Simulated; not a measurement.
# Levels of theory for the phonons of Os (P6_3/mmc, 2 atoms in the cell), part 2 of 2

Aim: how much do the phonons of Os (P6_3/mmc, 2 atoms in the cell) hang on the functional and the potentials, and what does each cost?

DFT PBEsol, scalar-relativistic, plane waves, PAW (the session's first sound run).

So far, highest optical mode at the zone centre (no LO-TO term) (cm⁻¹): step 4 (phonons at this level, cutoff 420 eV, spin none, PBEsol, PAW) 225; step 6 (LDA, PAW, cell volume -1.4 %) 229; step 8 (PBE, PAW, cell volume +2.8 %) 216; step 10 (PBE+D3(BJ), PAW) 226.

## Step 12: Phonons at this level, cutoff 500 eV, spin none

Contents of input.yaml:

```yaml
crystal:
  lattice:
    - [2.736972017, 0.0, 0.0]
    - [-1.3684860085, 2.3702872962, 0.0]
    - [0.0, 0.0, 4.3198328981]
  atoms:
    - { symbol: Os, position: [0.3333333333, 0.6666666667, 0.25] }
    - { symbol: Os, position: [0.6666666667, 0.3333333333, 0.75] }
kpoints:
  mp_grid: { grid: [18, 18, 12] }
hamiltonian:
  xc: r2scan
scf:
  occupations: { method: methfessel_paxton, width: 0.2 }
output:
  eigenvalues: true
phonons:
  method: dfpt
```

Started as:

```bash
> dft run input.yaml --threads 4 --pin off --max-ram 16384MiB --backend cpu --events-out ev --progress --plain --runs-dir out
```

Wall time 3.8 min (4 threads of Arm Neoverse N1, shared host); peak memory 2.2 GiB; 15 min of CPU time.

Patterns of degenerate modes are one choice out of their space. Modes at Γ:

| mode | frequency (cm⁻¹) | symmetry |
| --- | --- | --- |
| 1 | 0.0 | acoustic |
| 2 | 0.0 | acoustic |
| 3 | 0.0 | acoustic |
| 4 | 166.5 | E2g |
| 5 | 166.5 | E2g |
| 6 | 222.8 | B1g |

The highest optical mode at the zone centre (no LO-TO term) is 222.8 cm⁻¹, -2.4 cm⁻¹ against the base run, at a volume +0.9 % from the base. Acoustic zeros apart, the lowest mode solved is real, 166 cm⁻¹.

## Step 13: Relaxation at the next level, cutoff 420 eV, spin spin-orbit

PBE is the common GGA; it tends to give cells a little large. Spin-orbit coupling is switched on, since it can soften modes where heavy elements set the states near the gap or the Fermi level. The cell is relaxed at this level first, starting from the base cell; the level goes from PBEsol, PAW to PBE+SOC, PAW. More than one thing changes, so a shift can't be laid on one alone.

This step: DFT PBE, spin-orbit coupling, plane waves, PAW.

Contents of input.yaml:

```yaml
crystal:
  lattice:
    - [2.7278299292, 0.0, 0.0]
    - [-1.3639149646, 2.3623700159, 0.0]
    - [0.0, 0.0, 4.3109200506]
  atoms:
    - { symbol: Os, position: [0.3333333333, 0.6666666667, 0.25] }
    - { symbol: Os, position: [0.6666666667, 0.3333333333, 0.75] }
kpoints:
  mp_grid: { grid: [18, 18, 12] }
hamiltonian:
  xc: pbe
  pseudopotentials: { kind: paw_fr }
scf:
  occupations: { method: methfessel_paxton, width: 0.2 }
output:
  forces: true
  stress: true
  eigenvalues: true
magnetization:
  noncollinear: true
  spin_orbit: true
relax:
  adjacent_minimum: "off"
  f_tol: 0.001
  max_steps: 60
  cell: { stress_tol: 0.01 }
```

Wall time 2.4 min (4 threads); peak memory 0.76 GiB.

The volume is 14.29 Å³/atom, +2.9 % against the base level.

## Step 14: Phonons at this level, cutoff 420 eV, spin spin-orbit

input.yaml, the sections that differ from step 13:

```yaml
crystal:
  lattice:
    - [2.7552118003, 0.0, 0.0]
    - [-1.3776059001, 2.3860834118, 0.0]
    - [0.0, 0.0, 4.346342017]
  atoms:
    - { symbol: Os, position: [0.3333333333, 0.6666666667, 0.25] }
    - { symbol: Os, position: [0.6666666667, 0.3333333333, 0.75] }
output:
  eigenvalues: true
phonons:
  method: dfpt
# kpoints, hamiltonian, scf, magnetization: as in step 13
# relax: removed
```

Run time: 4.2 min. Hardware: 4 threads; peak memory 4 GiB; 16 min of CPU time.

The highest optical mode at the zone centre (no LO-TO term) is 215.0 cm⁻¹, -10.1 cm⁻¹ against the base run, at a volume +2.9 % from the base. Acoustic zeros apart, the lowest mode solved is real, 160 cm⁻¹.

## Step 15: The series together

Times are for 4 threads of Arm Neoverse N1, shared host. The series side by side:

| no. | level | highest optical mode at the zone centre (no LO-TO term) (cm⁻¹) | volume per atom (Å³) | lowest optical zone-centre mode (cm⁻¹) | time | memory (GiB) |
| --- | --- | --- | --- | --- | --- | --- |
| 1 | PBEsol, PAW | 225.1 | 13.89 | 166.3 | 41 s | 1.2 |
| 2 | LDA, PAW | 228.9 | 13.70 | 168.5 | 39 s | 1.2 |
| 3 | PBE, PAW | 215.6 | 14.27 | 160.7 | 42 s | 1.3 |
| 4 | PBE+D3(BJ), PAW | 226.3 | 14.01 | 165.1 | 44 s | 1.2 |
| 5 | r2SCAN, PAW | 222.8 | 14.01 | 166.5 | 3.8 min | 2.2 |
| 6 | PBE+SOC, PAW | 215.0 | 14.29 | 160.2 | 4.2 min | 4.0 |

## Step 16: The ladder

All rungs together, with their cost.

Cost is the CPU time of the rung's last relaxation and its phonon run. Ladder, by row:

| level | volume (Å³/atom) | gap on mesh (eV) | highest optical mode at Γ (cm⁻¹) | lowest solved mode, acoustic zeros apart (cm⁻¹) | highest frequency (cm⁻¹) | zero-point energy (eV/cell) | mean ε∞ | core-minutes |
| --- | --- | --- | --- | --- | --- | --- | --- | --- |
| PBEsol, PAW | 13.89 | 0 | 225.1 | 166.3 | – | – | – | 3.2 |
| LDA, PAW | 13.7 | 0 | 228.9 | 168.5 | – | – | – | 3.6 |
| PBE, PAW | 14.28 | 0 | 215.6 | 160.7 | – | – | – | 3.9 |
| PBE+D3(BJ), PAW | 14.01 | 0 | 226.3 | 165.1 | – | – | – | 3.8 |
| r2SCAN, PAW | 14.01 | 0 | 222.8 | 166.5 | – | – | – | 17 |
| PBE+SOC, PAW | 14.29 | 0 | 215 | 160.2 | – | – | – | 24.8 |

## Step 17: Results

```
highest optical mode at the zone centre (no LO-TO term), PBEsol, PAW     : 225 cm⁻¹
highest optical mode at the zone centre (no LO-TO term), LDA, PAW        : 229 cm⁻¹
highest optical mode at the zone centre (no LO-TO term), PBE, PAW        : 216 cm⁻¹
highest optical mode at the zone centre (no LO-TO term), PBE+D3(BJ), PAW : 226 cm⁻¹
highest optical mode at the zone centre (no LO-TO term), r2SCAN, PAW     : 223 cm⁻¹
highest optical mode at the zone centre (no LO-TO term), PBE+SOC, PAW    : 215 cm⁻¹
```

What this shows: By the CPU time of the phonon run, the cheapest rung within 2 % of the dearest one (PBE+SOC, PAW, 215 cm⁻¹) in this frequency is PBE, PAW (216 cm⁻¹). Cost alone does not say which rung is right; that takes a measurement or a higher method. Across the rungs the highest optical mode at the zone centre (no LO-TO term) spans 215 cm⁻¹ (PBE+SOC, PAW) to 229 cm⁻¹ (LDA, PAW), a spread of 6.2 % of the base value, while the cell spans 13.70 (LDA, PAW) to 14.29 Å³/atom (PBE+SOC, PAW). The phonon runs cost from 2.4 min (LDA, PAW) to 16 min (PBE+SOC, PAW) of CPU time. The lowest optical mode at Γ spans 160 cm⁻¹ (PBE+SOC, PAW) to 169 cm⁻¹ (LDA, PAW). With no gap, or one that is small against the smearing, the frequencies hang on the k mesh and the smearing, most of all near Kohn anomalies. In the phonons the program treats the change of the C6 weights of the dispersion term with coordination only in part. These are harmonic frequencies at zero temperature: anharmonic shifts, linewidths and thermal expansion are left out.

[Logs are printed without paths, hosts, clocks, repeated set-up lines and the standing remarks that a program may print on its own settings, such as how far it seeks lower states.]

[Hosts, paths, dates, database ids (printed as entryN), source tags and the programs' standing remarks are cut or masked in the printed files.]
